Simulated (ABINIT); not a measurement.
# BiTeI (P3m1): changed settings of a GW run in ABINIT

A base run on BiTeI (P3m1), then changed inputs.

Main program and level: ABINIT 10.8.3; LDA and many-body steps on it, plane waves.

## 1. The starting structure

The structure is trigonal, space group P3m1 (No. 156). Conventional cell: a = 4.339 Å, b = 4.339 Å, c = 6.854 Å, α = 90.00°, β = 90.00°, γ = 120.00°. Bi has 3 Te at 3.02 Å and 3 I at 3.25 Å nearest. Nearest to Te lie 3 Bi at 3.02 Å. I has 3 Bi at 3.25 Å nearest. Farther neighbours and most contacts between anions are not listed.

Coordinates:

```cif
data_structure
_symmetry_space_group_name_H-M 'P3m1'
_symmetry_Int_Tables_number 156
_cell_length_a 4.3391
_cell_length_b 4.3391
_cell_length_c 6.8540
_cell_angle_alpha 90.000
_cell_angle_beta 90.000
_cell_angle_gamma 120.000
_cell_volume 111.76
loop_
_atom_site_label
_atom_site_type_symbol
_atom_site_symmetry_multiplicity
_atom_site_Wyckoff_symbol
_atom_site_fract_x
_atom_site_fract_y
_atom_site_fract_z
_atom_site_occupancy
Bi1 Bi 1 a 0.00000 0.00000 0.92118 1
Te1 Te 1 c 0.66667 0.33333 0.67502 1
I1 I 1 b 0.33333 0.66667 0.22311 1
```

 The runs that relaxed it are not among those shown. Spin-orbit coupling is left out unless a step names it.

## 2. Screening, 3×3×2 mesh, 101 bands, screening to 108.8 eV

This step: ABINIT 10.8.3; RPA screening on LDA, plane waves, norm-conserving pseudopotentials.

The RPA dielectric matrix is built and inverted for each q.

File run.abi:

```
acell 3*1.0 Angstrom
rprim 
  4.339100098403 -0.000000022834 0.000000000000
  -2.169550029426 3.757770926198 0.000000000000
  0.000000000000 0.000000000000 6.854000000000
ntypat 3
znucl 83 52 53
natom 3
typat 1 2 3
xred 
  0.000000000000 0.000000000000 0.921178872250
  0.666666666667 0.333333333333 0.675015083575
  0.333333333333 0.666666666667 0.223106034174
pp_dirpath "pseudos"
pseudos "Bi.upf, Te.upf, I.upf"
ecut 39
ngkpt 3 3 2
nshiftk 1
shiftk 0 0 0
kptopt 1
chksymbreak 0
istwfk *1
occopt 1
irdwfk 1
optdriver 3
nband 101
ecuteps 4
inclvkb 2
awtr 1
symchi 1
indata_prefix "in"
outdata_prefix "out"
tmpdata_prefix "tmp"
```

The run is started by

```
OMP_NUM_THREADS=1 mpirun -n 4 abinit run.abi > log
```

The log of the run:

```text
.Version 10.8.3 of ABINIT. v10.8.2 released Aug 2026.

 Symmetries : space group P3 m 1 (#156); Bravais hP (primitive hexag.)
[... echo of the input left out ...]
== DATASET  1 ==================================================================
-   mpi_nproc: 4, omp_nthreads: 1 (-1 if OMP is not activated)

--- !DatasetInfo
iteration_state: {dtset: 1, }
dimensions: {natom: 3, nkpt: 6, mband: 101, nsppol: 1, nspinor: 1, nspden: 1, mpw: 8832, }
cutoff_energies: {ecut:  39.0, pawecutdg:  -1.0, }
electrons: {nelect:   6.40000000E+01, charge:   0.00000000E+00, occopt:   1.00000000E+00, tsmear:   1.00000000E-02, }

 SCREENING: Calculation of the susceptibility and dielectric matrices

 Based on a program developped by R.W. Godby, V. Olevano, G. Onida, and L. Reining.
 Incorporated in ABINIT by V. Olevano, G.-M. Rignanese, and M. Torrent.
.Using double precision arithmetic ; gwpc =  8

[... cell and pseudopotentials left out ...]
--------------------------------------------------------------------------------

 ==== K-mesh for the wavefunctions ====
 Number of points in the irreducible wedge :     6
[... list of points left out ...]
 Together with  6 symmetry operations and time-reversal symmetry
 yields    18 points in the full Brillouin Zone.

 ==== Q-mesh for the screening function ====
 Number of points in the irreducible wedge :     6
[... list of points left out ...]
 Together with  6 symmetry operations and time-reversal symmetry
 yields    18 points in the full Brillouin Zone.

 setmesh: FFT mesh size selected  =    27x   27x   50
          total number of points  =        36450

 vcoul_init : cutoff-mode = AUXILIARY_FUNCTION
 q-points for optical limit:   1
     1)      0.000010    0.000020    0.000030

- screening: taking advantage of time-reversal symmetry
- Maximum band index for partially occupied states nbvw = 32
- Remaining bands to be divided among processors   nbcw = 69
- Number of bands treated by each node ~17

 Number of electrons calculated from density =   64.0000; Expected =   64.0000
 average of density, n =  0.084861
 r_s =    1.4117
 omega_plasma =   28.1003 [eV]

 calculating chi0 at frequencies [eV] :
  1    0.000000E+00    0.000000E+00
  2    0.000000E+00    2.810025E+01

--------------------------------------------------------------------------------
  q-point number  1        q = ( 0.000000, 0.000000, 0.000000) [r.l.u.]
--------------------------------------------------------------------------------
[... chi0 elements left out ...]
 For q-point:  0.000010 0.000020 0.000030
  dielectric constant =  15.6563
  dielectric constant without local fields =  18.9041

  Average fulfillment of the sum rule on Im[epsilon] for q-point    1 :     44.40  [%]
[... wings left out ...]
  q-point number  2        q = ( 0.333333, 0.000000, 0.000000) [r.l.u.]
--------------------------------------------------------------------------------
[... chi0 elements left out ...]
  Average fulfillment of the sum rule on Im[epsilon] for q-point    2 :     49.53  [%]

 [... 4 further q-points ...]
```

Run time: 43 s. Hardware: 4 MPI ranks of Arm Neoverse V1, shared host; peak memory 1.2 GiB.

This step gave:

- ε∞ with local fields, on this mesh, along the program's q direction: 15.66
- the same without local fields: 18.90
- plasma frequency: 28.10 eV
- plane waves in the screening matrix: 299

Local fields lower ε∞ by 17 %. On a Γ-centred mesh this coarse the value itself is usually too large, while a short band sum pulls it down.

## 3. Base

The self-energy is evaluated for the states that the input lists, and the levels follow from it, in one-shot runs by the linearised quasiparticle equation.

This step: G0W0 on LDA, plane waves, norm-conserving pseudopotentials.

Edit run.abi of step 2 so:

```diff
@@ -24,8 +24,17 @@
 irdwfk 1
-optdriver 3
+optdriver 4
 nband 101
+gwcalctyp 0
+ecutsigx 39
+symsigma 1
+nkptgw 2
+kptgw 
+  0.0000000000 0.0000000000 0.5000000000
+  0.0000000000 0.0000000000 0.0000000000
+bdgw 
+  30 35
+  30 35
 ecuteps 4
-inclvkb 2
-awtr 1
-symchi 1
+irdscr 1
+ppmodel 1
 indata_prefix "in"
```

The log of the run:

```text
.Version 10.8.3 of ABINIT. v10.8.2 released Aug 2026.

 Symmetries : space group P3 m 1 (#156); Bravais hP (primitive hexag.)
[... echo of the input left out ...]
== DATASET  1 ==================================================================
-   mpi_nproc: 4, omp_nthreads: 1 (-1 if OMP is not activated)

--- !DatasetInfo
iteration_state: {dtset: 1, }
dimensions: {natom: 3, nkpt: 6, mband: 101, nsppol: 1, nspinor: 1, nspden: 1, mpw: 8832, }
cutoff_energies: {ecut:  39.0, pawecutdg:  -1.0, }
electrons: {nelect:   6.40000000E+01, charge:   0.00000000E+00, occopt:   1.00000000E+00, tsmear:   1.00000000E-02, }

 SIGMA: Calculation of the GW corrections

 Based on a program developped by R.W. Godby, V. Olevano, G. Onida, and L. Reining.
 Incorporated in ABINIT by V. Olevano, G.-M. Rignanese, and M. Torrent.
.Using double precision arithmetic ; gwpc =  8

[... cell and pseudopotentials left out ...]
--------------------------------------------------------------------------------

 ==== K-mesh for the wavefunctions ====
 Number of points in the irreducible wedge :     6
[... list of points left out ...]
 Together with  6 symmetry operations and time-reversal symmetry
 yields    18 points in the full Brillouin Zone.

 ==== Q-mesh for screening function ====
 Number of points in the irreducible wedge :     6
[... list of points left out ...]
 Together with  6 symmetry operations and time-reversal symmetry
 yields    18 points in the full Brillouin Zone.

 vcoul_init : cutoff-mode = AUXILIARY_FUNCTION
 q-points for optical limit:   1
     1)      0.000010    0.000020    0.000030
 setmesh: FFT mesh size selected  =    40x   40x   75
          total number of points  =       120000

 Number of electrons calculated from density =   64.0000; Expected =   64.0000
 average of density, n =  0.084861
 r_s =    1.4117
 omega_plasma =   28.1003 [eV]

 === KS Band Gaps ===
  >>>> For spin  1
   Minimum direct gap =   1.1009 [eV], located at k-point      :   0.0000  0.0000  0.5000
   Fundamental gap    =   1.1009 [eV], Top of valence bands at :   0.0000  0.0000  0.5000
                                       Bottom of conduction at :   0.0000  0.0000  0.5000
 SIGMA fundamental parameters:
 PLASMON POLE MODEL  1
 number of plane-waves for SigmaX                 8785
 number of plane-waves for SigmaC and W            299
 number of plane-waves for wavefunctions          8785
 number of bands                                   101
 number of independent spin polarizations            1
 number of spinorial components                      1
 number of k-points in IBZ                           6
 number of q-points in IBZ                           6
 number of symmetry operations                       6
 number of k-points in BZ                           18
 number of q-points in BZ                           18
 number of frequencies for dSigma/dE                 9
 frequency step for dSigma/dE [eV]                0.25
 number of omega for Sigma on real axis              0
 max omega for Sigma on real axis  [eV]           0.00
 zcut for avoiding poles [eV]                     0.10

 EPSILON^-1 parameters (SCR file):
 dimension of the eps^-1 matrix on file            299
 dimension of the eps^-1 matrix used               299
 number of plane-waves for wavefunctions          8785
 number of bands                                   101
 number of q-points in IBZ                           6
 number of frequencies                               2
 number of real frequencies                          1
 number of imag frequencies                          1

 matrix elements of self-energy operator (all in [eV])

 Perturbative Calculation

--- !SelfEnergy_ee
iteration_state: {dtset: 1, }
kpoint     : [   0.000,    0.000,    0.500, ]
spin       : 1
KS_gap     :    1.101
QP_gap     :    1.584
Delta_QP_KS:    0.483
data: !SigmaeeData |
     Band     E0 <VxcDFT>   SigX SigC(E0)      Z dSigC/dE  Sig(E)    E-E0       E
       30   4.046 -13.201 -15.245   1.952   0.790  -0.266 -13.273  -0.073   3.973
       31   4.046 -13.201 -15.245   1.952   0.790  -0.266 -13.273  -0.073   3.973
       32   4.657 -13.134 -14.096   1.245   0.795  -0.259 -12.909   0.225   4.882
       33   5.758 -11.969  -8.297  -2.792   0.805  -0.242 -11.261   0.708   6.466
       34   6.491 -12.270  -8.564  -2.721   0.800  -0.250 -11.482   0.788   7.279
       35   6.491 -12.270  -8.564  -2.721   0.800  -0.250 -11.482   0.788   7.279

--- !SelfEnergy_ee
iteration_state: {dtset: 1, }
kpoint     : [   0.000,    0.000,    0.000, ]
spin       : 1
KS_gap     :    2.322
QP_gap     :    2.776
Delta_QP_KS:    0.454
data: !SigmaeeData |
     Band     E0 <VxcDFT>   SigX SigC(E0)      Z dSigC/dE  Sig(E)    E-E0       E
[...]
33   6.215 -11.989  -8.391  -2.773   0.800  -0.250 -11.329   0.660   6.874
       34   6.779 -12.602  -8.860  -2.749   0.798  -0.253 -11.810   0.792   7.571
       35   6.779 -12.602  -8.860  -2.749   0.798  -0.253 -11.810   0.792   7.571

== END DATASET(S) ==============================================================
================================================================================

 -outvars: echo values of variables after computation  --------
           etotal      0.0000000000E+00
            nband         101
             nkpt           6
          spgroup         156
 [... the other variables as echoed above ...]

 Calculation completed.
```

It took 14 s on 4 MPI ranks; peak memory 1.1 GiB.

Numbers from this step:

| Item | Value |
| --- | --- |
| G0W0 gap on the points computed | 1.584 eV |
| starting gap on the mesh | 1.101 eV |
| k of the valence top | 0, 0, 0.5 |
| k of the conduction bottom | 0, 0, 0.5 |
| Z at the valence top | 0.795 |
| Z at the conduction bottom | 0.805 |
| least direct G0W0 gap on the computed points | 1.584 eV |

The gap on the mesh goes from 1.10 eV to 1.58 eV, a correction of +0.48 eV.

## 4. Broadening of the poles

Edit run.abi of step 3 so:

```diff
@@ -39,2 +39,3 @@
 ppmodel 1
+zcut 1.0 eV
 indata_prefix "in"
```

The log of the run:

```text
.Version 10.8.3 of ABINIT. v10.8.2 released Aug 2026.

 Symmetries : space group P3 m 1 (#156); Bravais hP (primitive hexag.)
[... echo of the input left out ...]
== DATASET  1 ==================================================================
-   mpi_nproc: 4, omp_nthreads: 1 (-1 if OMP is not activated)

--- !DatasetInfo
iteration_state: {dtset: 1, }
dimensions: {natom: 3, nkpt: 6, mband: 101, nsppol: 1, nspinor: 1, nspden: 1, mpw: 8832, }
cutoff_energies: {ecut:  39.0, pawecutdg:  -1.0, }
electrons: {nelect:   6.40000000E+01, charge:   0.00000000E+00, occopt:   1.00000000E+00, tsmear:   1.00000000E-02, }

 SIGMA: Calculation of the GW corrections

 Based on a program developped by R.W. Godby, V. Olevano, G. Onida, and L. Reining.
 Incorporated in ABINIT by V. Olevano, G.-M. Rignanese, and M. Torrent.
.Using double precision arithmetic ; gwpc =  8

[... cell and pseudopotentials left out ...]
--------------------------------------------------------------------------------

 ==== K-mesh for the wavefunctions ====
 Number of points in the irreducible wedge :     6
[... list of points left out ...]
 Together with  6 symmetry operations and time-reversal symmetry
 yields    18 points in the full Brillouin Zone.

 ==== Q-mesh for screening function ====
 Number of points in the irreducible wedge :     6
[... list of points left out ...]
 Together with  6 symmetry operations and time-reversal symmetry
 yields    18 points in the full Brillouin Zone.

 vcoul_init : cutoff-mode = AUXILIARY_FUNCTION
 q-points for optical limit:   1
     1)      0.000010    0.000020    0.000030
 setmesh: FFT mesh size selected  =    40x   40x   75
          total number of points  =       120000

 Number of electrons calculated from density =   64.0000; Expected =   64.0000
[...]
number of omega for Sigma on real axis              0
 max omega for Sigma on real axis  [eV]           0.00
 zcut for avoiding poles [eV]                     1.00

 EPSILON^-1 parameters (SCR file):
 dimension of the eps^-1 matrix on file            299
 dimension of the eps^-1 matrix used               299
 number of plane-waves for wavefunctions          8785
 number of bands                                   101
 number of q-points in IBZ                           6
 number of frequencies                               2
 number of real frequencies                          1
 number of imag frequencies                          1

 matrix elements of self-energy operator (all in [eV])

 Perturbative Calculation

--- !SelfEnergy_ee
iteration_state: {dtset: 1, }
kpoint     : [   0.000,    0.000,    0.500, ]
spin       : 1
KS_gap     :    1.101
QP_gap     :    1.584
Delta_QP_KS:    0.483
data: !SigmaeeData |
     Band     E0 <VxcDFT>   SigX SigC(E0)      Z dSigC/dE  Sig(E)    E-E0       E
       30   4.046 -13.201 -15.245   1.952   0.790  -0.266 -13.273  -0.073   3.973
       31   4.046 -13.201 -15.245   1.952   0.790  -0.266 -13.273  -0.073   3.973
       32   4.657 -13.134 -14.096   1.245   0.795  -0.259 -12.909   0.225   4.882
[...]
--- !SelfEnergy_ee
iteration_state: {dtset: 1, }
kpoint     : [   0.000,    0.000,    0.000, ]
spin       : 1
KS_gap     :    2.322
QP_gap     :    2.776
Delta_QP_KS:    0.454
data: !SigmaeeData |
     Band     E0 <VxcDFT>   SigX SigC(E0)      Z dSigC/dE  Sig(E)    E-E0       E
[...]
34   6.779 -12.602  -8.860  -2.750   0.798  -0.253 -11.810   0.791   7.571
       35   6.779 -12.602  -8.860  -2.750   0.798  -0.253 -11.810   0.791   7.571

== END DATASET(S) ==============================================================
================================================================================

 -outvars: echo values of variables after computation  --------
           etotal      0.0000000000E+00
            nband         101
             nkpt           6
          spgroup         156
 [... the other variables as echoed above ...]

 Calculation completed.
```

Wall time 14 s (4 MPI ranks); peak memory 1.1 GiB.

This step gave:

| Quantity | Value |
| --- | --- |
| G0W0 gap on the points computed | 1.584 eV |
| starting gap on the mesh | 1.101 eV |
| k of the valence top | 0, 0, 0.5 |
| k of the conduction bottom | 0, 0, 0.5 |
| Z at the valence top | 0.795 |
| Z at the conduction bottom | 0.805 |
| least direct G0W0 gap on the computed points | 1.584 eV |

Against G0W0 in ABINIT (3×3×2 mesh, 101 bands, screening to 108.8 eV, Godby-Needs plasmon pole), the gap moves by +0.000 eV.

## 5. Exchange cutoff

Edit run.abi of step 4 so:

```diff
@@ -27,3 +27,3 @@
 gwcalctyp 0
-ecutsigx 39
+ecutsigx 78
 symsigma 1
@@ -39,3 +39,2 @@
 ppmodel 1
-zcut 1.0 eV
 indata_prefix "in"
```

The log of the run:

```text
.Version 10.8.3 of ABINIT. v10.8.2 released Aug 2026.

 Symmetries : space group P3 m 1 (#156); Bravais hP (primitive hexag.)
[... echo of the input left out ...]
== DATASET  1 ==================================================================
-   mpi_nproc: 4, omp_nthreads: 1 (-1 if OMP is not activated)

--- !DatasetInfo
iteration_state: {dtset: 1, }
dimensions: {natom: 3, nkpt: 6, mband: 101, nsppol: 1, nspinor: 1, nspden: 1, mpw: 8832, }
cutoff_energies: {ecut:  39.0, pawecutdg:  -1.0, }
electrons: {nelect:   6.40000000E+01, charge:   0.00000000E+00, occopt:   1.00000000E+00, tsmear:   1.00000000E-02, }

 SIGMA: Calculation of the GW corrections

 Based on a program developped by R.W. Godby, V. Olevano, G. Onida, and L. Reining.
 Incorporated in ABINIT by V. Olevano, G.-M. Rignanese, and M. Torrent.
.Using double precision arithmetic ; gwpc =  8

[... cell and pseudopotentials left out ...]
--------------------------------------------------------------------------------

 ==== K-mesh for the wavefunctions ====
 Number of points in the irreducible wedge :     6
[... list of points left out ...]
 Together with  6 symmetry operations and time-reversal symmetry
 yields    18 points in the full Brillouin Zone.

 ==== Q-mesh for screening function ====
 Number of points in the irreducible wedge :     6
[... list of points left out ...]
 Together with  6 symmetry operations and time-reversal symmetry
 yields    18 points in the full Brillouin Zone.

 vcoul_init : cutoff-mode = AUXILIARY_FUNCTION
 q-points for optical limit:   1
     1)      0.000010    0.000020    0.000030
 setmesh: FFT mesh size selected  =    50x   50x   90
          total number of points  =       225000

 Number of electrons calculated from density =   64.0000; Expected =   64.0000
[...]
number of omega for Sigma on real axis              0
 max omega for Sigma on real axis  [eV]           0.00
 zcut for avoiding poles [eV]                     0.10

 EPSILON^-1 parameters (SCR file):
 dimension of the eps^-1 matrix on file            299
 dimension of the eps^-1 matrix used               299
 number of plane-waves for wavefunctions          8785
 number of bands                                   101
 number of q-points in IBZ                           6
 number of frequencies                               2
 number of real frequencies                          1
 number of imag frequencies                          1

 matrix elements of self-energy operator (all in [eV])

 Perturbative Calculation

--- !SelfEnergy_ee
iteration_state: {dtset: 1, }
kpoint     : [   0.000,    0.000,    0.500, ]
spin       : 1
KS_gap     :    1.101
QP_gap     :    1.588
Delta_QP_KS:    0.487
data: !SigmaeeData |
     Band     E0 <VxcDFT>   SigX SigC(E0)      Z dSigC/dE  Sig(E)    E-E0       E
       30   4.046 -13.201 -15.251   1.952   0.790  -0.266 -13.278  -0.077   3.969
       31   4.046 -13.201 -15.251   1.952   0.790  -0.266 -13.278  -0.077   3.969
       32   4.657 -13.134 -14.102   1.245   0.795  -0.259 -12.914   0.220   4.877
[...]
--- !SelfEnergy_ee
iteration_state: {dtset: 1, }
kpoint     : [   0.000,    0.000,    0.000, ]
spin       : 1
KS_gap     :    2.322
QP_gap     :    2.778
Delta_QP_KS:    0.456
data: !SigmaeeData |
     Band     E0 <VxcDFT>   SigX SigC(E0)      Z dSigC/dE  Sig(E)    E-E0       E
[...]
34   6.779 -12.602  -8.864  -2.749   0.798  -0.253 -11.813   0.788   7.567
       35   6.779 -12.602  -8.864  -2.749   0.798  -0.253 -11.813   0.788   7.567

== END DATASET(S) ==============================================================
================================================================================

 -outvars: echo values of variables after computation  --------
           etotal      0.0000000000E+00
            nband         101
             nkpt           6
          spgroup         156
 [... the other variables as echoed above ...]

 Calculation completed.
```

Run time: 16 s. Hardware: 4 MPI ranks; peak memory 1.6 GiB.

Numbers from this step:

```yaml
g0w0_gap_on_the_points_computed: 1.588 eV
starting_gap_on_the_mesh: 1.101 eV
k_of_the_valence_top: 0, 0, 0.5
k_of_the_conduction_bottom: 0, 0, 0.5
z_at_the_valence_top: 0.795
z_at_the_conduction_bottom: 0.805
least_direct_g0w0_gap_on_the_computed_points: 1.588 eV
```

(Part 1 of 3 ends here.)

[Paths, hosts, dates, memory and timing lines, banners, echoed tables and standing remarks are left out of the program output.]

[Logs are printed without paths, hosts, clocks, repeated set-up lines and the standing remarks that a program may print on its own settings, such as how far it seeks lower states.]

[Runs of the session that timed out or met a known fault of the program may be left out.]

[Hosts, paths, dates, database ids (printed as entryN), source tags and the programs' standing remarks are cut or masked in the printed files.]

[G0W0 gaps are taken among the corrected bands and points alone; a level outside them can change the order at an edge.]

[Where the unnamed code stands beside ABINIT at settings called matched, ABINIT's density can come from a denser mesh and the files from another edition; pairs whose starting gaps differed by over 0.03 eV were left out, so agreement reads better than it is.]
